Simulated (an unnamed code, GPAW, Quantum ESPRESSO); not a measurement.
# Angle-resolved view of bilayer T-SnO2, part 3 of 3

How far below the vacuum do the levels of bilayer T-SnO2 lie, and where along the normal do they sit? Spin–orbit coupling is left out of the bands unless a step names it.

unnamed code, Quantum ESPRESSO 7.5 and GPAW 26.7.0; DFT, LDA, plane-wave PAW, default files, scalar-relativistic (the session's first sound run).

So far. Step 3 (Relaxation): Moves this large partly reflect the lattice, which isn't this functional's own: the parent crystal stands at -9.1 GPa. Step 4 (Bands by layer): The largest force component on a free atom is 0.107 eV/Å. The relaxation held a dispersion term that this run leaves out, so the two needn't agree; the term doesn't enter the levels.

### Step 9. GPAW, plane waves (continued)

A(k,E), total over k along the path and E. Zero: valence-band maximum.

Ten even steps from '_' (0.04 eV⁻¹) to '@' (6.04 eV⁻¹), each cell a mean:
```
____________..::..______________..::::..____________________
______________..::....______....::..________________________
________________..................__________________________
__________________....______....____________________________
____________________..........______________________________
________________________..__________________________________
____________________________________________________________
____________________________________________________________
......::::............________....................::::::....
****++++++====--------::::::------====================++****
..::::::::::----==++************++++++++********++====--::..
______..::==++++******%%@@%%**==--::::......::::::::::______
____..::----::::::==**########++==::::::::::::::::::....____
..::--::....::::--====......--==++==::....________..::..::..
--::....::::::----::..______..::::====--::........__..::::--
--------------::::....::::::......::::----------------------
++====--::::::::..::--::::::----....::::::::::::::::----==++
::::::::::::....::::__________..::::....::::::::::--------::
____________..::..______________..::::____..........________
__________::::..__________________..::::..__________________
______..::::..________________________::::::......__________
..::::::::______________________________..::::::::::::::....
```
Columns: k along the path (Å⁻¹) from 0 to 3.06; rows upwards: E (eV) from -6.87 to 4.68.

Peaks of A(k,E) at the labelled points: for each region the eleven nearest the zero at most, each over 6 % of that point's highest, and the highest may be left out; weight and spread sum the levels within three half widths or 0.3 eV, so near peaks share levels. Peaks of the spectral function, the first 40 of 57 rows:

```tsv
point	weight on	E (eV)	A (1/eV)	weight near the peak	rms spread of levels (eV)
K	total	-4.01	4.042	4	0.258
K	total	-2.83	3.436	2	0
K	total	-0.35	5.106	4	0.135
K	top	-4.01	1.406	1.209	0.223
K	top	-2.83	1.085	0.633	0
K	top	-0.37	1.538	1.251	0.145
K	middle	-4.35	1.308	1.163	0.185
K	middle	-4.01	1.303	1.683	0.302
K	middle	-3.67	1.189	1.04	0.178
K	middle	-2.83	1.322	0.765	0
K	middle	-0.35	2.198	1.601	0.115
Γ	total	-3.83	2.057	2	0.19
Γ	total	-3.51	2.096	2	0.19
Γ	total	-1.51	6.498	9	0.308
Γ	total	-1.09	7.268	7	0.231
Γ	total	-0.39	2.325	1	0
Γ	total	2.05	1.699	1	0
Γ	total	3.37	1.68	1	0
Γ	top	-3.83	0.613	0.621	0.19
Γ	top	-3.49	0.669	0.621	0.19
Γ	top	-1.49	1.886	2.652	0.279
Γ	top	-1.09	2.545	2.35	0.226
Γ	top	-0.39	0.823	0.367	0
Γ	top	2.05	0.621	0.368	0
Γ	top	3.37	0.595	0.356	0
Γ	middle	-3.85	0.894	0.812	0.189
Γ	middle	-3.51	0.809	0.812	0.189
Γ	middle	-1.79	3.172	2.74	0.157
Γ	middle	-1.07	2.292	2.43	0.239
Γ	middle	-0.41	0.729	0.289	0
Γ	middle	2.05	0.502	0.29	0
Γ	middle	3.37	0.561	0.331	0
M	total	-6.47	1.838	2	0.28
M	total	-4.87	1.915	2	0.275
M	total	-4.33	2.043	2	0.275
M	total	-3.67	2.237	2	0.178
M	total	-3.37	2.164	2	0.178
M	total	-1.71	1.961	1	0
M	total	-0.79	4.415	4	0.212
M	total	-0.05	2.283	2	0.193
```

From the valence-band maximum. Table of planar mean, electrostatic potential by z:

```tsv
z (Å)	planar mean, electrostatic potential (eV)
0	8.34
1	8.34
2	8.34
3	8.34
4	8.34
5	8.34
6	8.32
7	7.72
8	-8.39
9	-19.7
10	-8.56
11	6.51
12	-10.4
13	-18.0
14	-3.37
15	8.00
16	8.33
17	8.34
18	8.34
19	8.34
20	8.34
21	8.34
```

The DOS has structure finer than the step of the table below, so its rows give means over 1 eV, whole bins alone (the curve runs from -21.9 to 7.93 eV). Peaks (eV: height): -19.6: 39.0, -15.0: 6.54, -0.5: 8.80.

The DOS by E, zero at the valence-band maximum; means over each step:

```tsv
E (eV)	DOS (states/eV/cell)
-21	0.875
-20	14.2
-19	4.93
-18	1.00
-17	2.30
-16	1.34
-15	3.35
-14	0.00195
-13	0
-12	0
-11	0
-10	0
-9	0
-8	0
-7	1.47
-6	1.32
-5	1.68
-4	3.93
-3	2.87
-2	3.22
-1	5.31
0	4.19
1	0
2	0.0609
3	0.218
4	0.574
5	1.89
6	1.69
7	1.44
```

Levels are drawn here with a half width of 0.2 eV, so heights of A(k,E) don't compare between steps with other widths.

### Step 10. The programs side by side

Each program ran the same cell and functional with its own potentials and basis. Levels are from each run's zero of energy.

```tsv
quantity	unnamed code	QE	GPAW
ionisation potential, upper face (eV)	8.34	8.35	8.34
level at K (eV)	-2.82	-2.83	-2.83
level at K (eV)	-0.44	-0.45	-0.44
level at K (eV)	-0.35	-0.35	-0.35
level at K (eV)	-0.08	-0.08	-0.08
level at Γ (eV)	-1.47	-1.46	-1.49
level at Γ (eV)	-1.13	-1.13	-1.12
level at Γ (eV)	-1.04	-1.04	-1.03
level at Γ (eV)	-0.36	-0.36	-0.38
level at M (eV)	-0.80	-0.80	-0.80
level at M (eV)	-0.74	-0.74	-0.75
level at M (eV)	-0.41	-0.41	-0.41
level at M (eV)	-0.03	-0.03	-0.02
```

### Step 11. Summary of results

```json
{
  "ionisation potential": "8.34 eV",
  "electron affinity (Kohn–Sham)": "6.28 eV"
}
```

In words: The valence top of bilayer T-SnO2 lies 8.34 eV below the vacuum and the lowest empty level 6.28 eV. The gap on the path is indirect, from a point between M and K to Γ. The scalar-relativistic gap is 0.29 eV wider than in the crystal as given, the usual direction, since the bands that disperse along the stacking narrow in few sheets; relaxation of the sheet may add to it. At 21.2 eV the valence spectrum has its highest listed peaks within 10.8 eV at 0.4 eV (O 2p), 1.9 eV (O 2p) and 3.6 eV (O 2p). At 1486.7 eV the valence spectrum has its highest listed peaks within 13 eV at 0.6 eV (O 2p), 2.0 eV (mixed, O 2p leading), 3.8 eV (mixed, Sn 5p leading) and 6.6 eV (Sn 5s), and the deeper Sn 4d line at 19.7 eV is higher still (without the spin–orbit splitting that a measurement shows). The shell named is the one with most of the intensity, cross sections included, not always the one with most states there. In the main run, from 1486.7 eV towards hard X-rays the Sn 5s share grows by 8 points, as its cross section falls more slowly with photon energy than those of the shells it gains on. The plane-wave programs agree on the ionisation potential, upper face to 0.01 eV. Over the 12 levels in this table, those of QE differ from the unnamed code's by 0.003 eV on average and 0.008 eV at most, matching each to the nearest level within 0.3 eV. Over the 12 levels in this table, those of GPAW differ from the unnamed code's by 0.007 eV on average and 0.021 eV at most, matching each to the nearest level within 0.3 eV. The structure comes from a computed Materials Project entry, not from a measurement. The in-plane lattice is the parent's, not this functional's own, and band edges are sensitive to such strain. Semilocal functionals put filled localised shells such as Sn 4d too near the top of the filled states. Spin–orbit coupling is left out, which matters for the heavy atoms here. The affinity uses the Kohn–Sham gap, which is too small, so the true affinity is lower and the true ionisation potential usually higher.

Measured cost of this study's runs, whether or not they are used above (LDA, SnO2, 6 atoms), on shared hosts:

| program | run | k-mesh | cutoff | hardware | wall time |
| --- | --- | --- | --- | --- | --- |
| unnamed code | SCF, states at listed k-points, fields at the nuclei and DOS | 12×12×1 | 420 eV | 4 threads of Intel Xeon Platinum 8559C (Emerald Rapids) | 4.1 s |

Each time is that of one step. Some steps read the files of earlier runs, which need not all be listed here.

[Logs are printed without paths, hosts, clocks, repeated set-up lines and the standing remarks that a program may print on its own settings, such as how far it seeks lower states.]

[Hosts, paths, dates, database ids (printed as entryN), source tags and the programs' standing remarks are cut or masked in the printed files.]

[Maps of the electrostatic potential energy from the unnamed code leave out the sawtooth potential of an applied field or a dipole correction, so their vacuum need not be flat; work functions include it.]
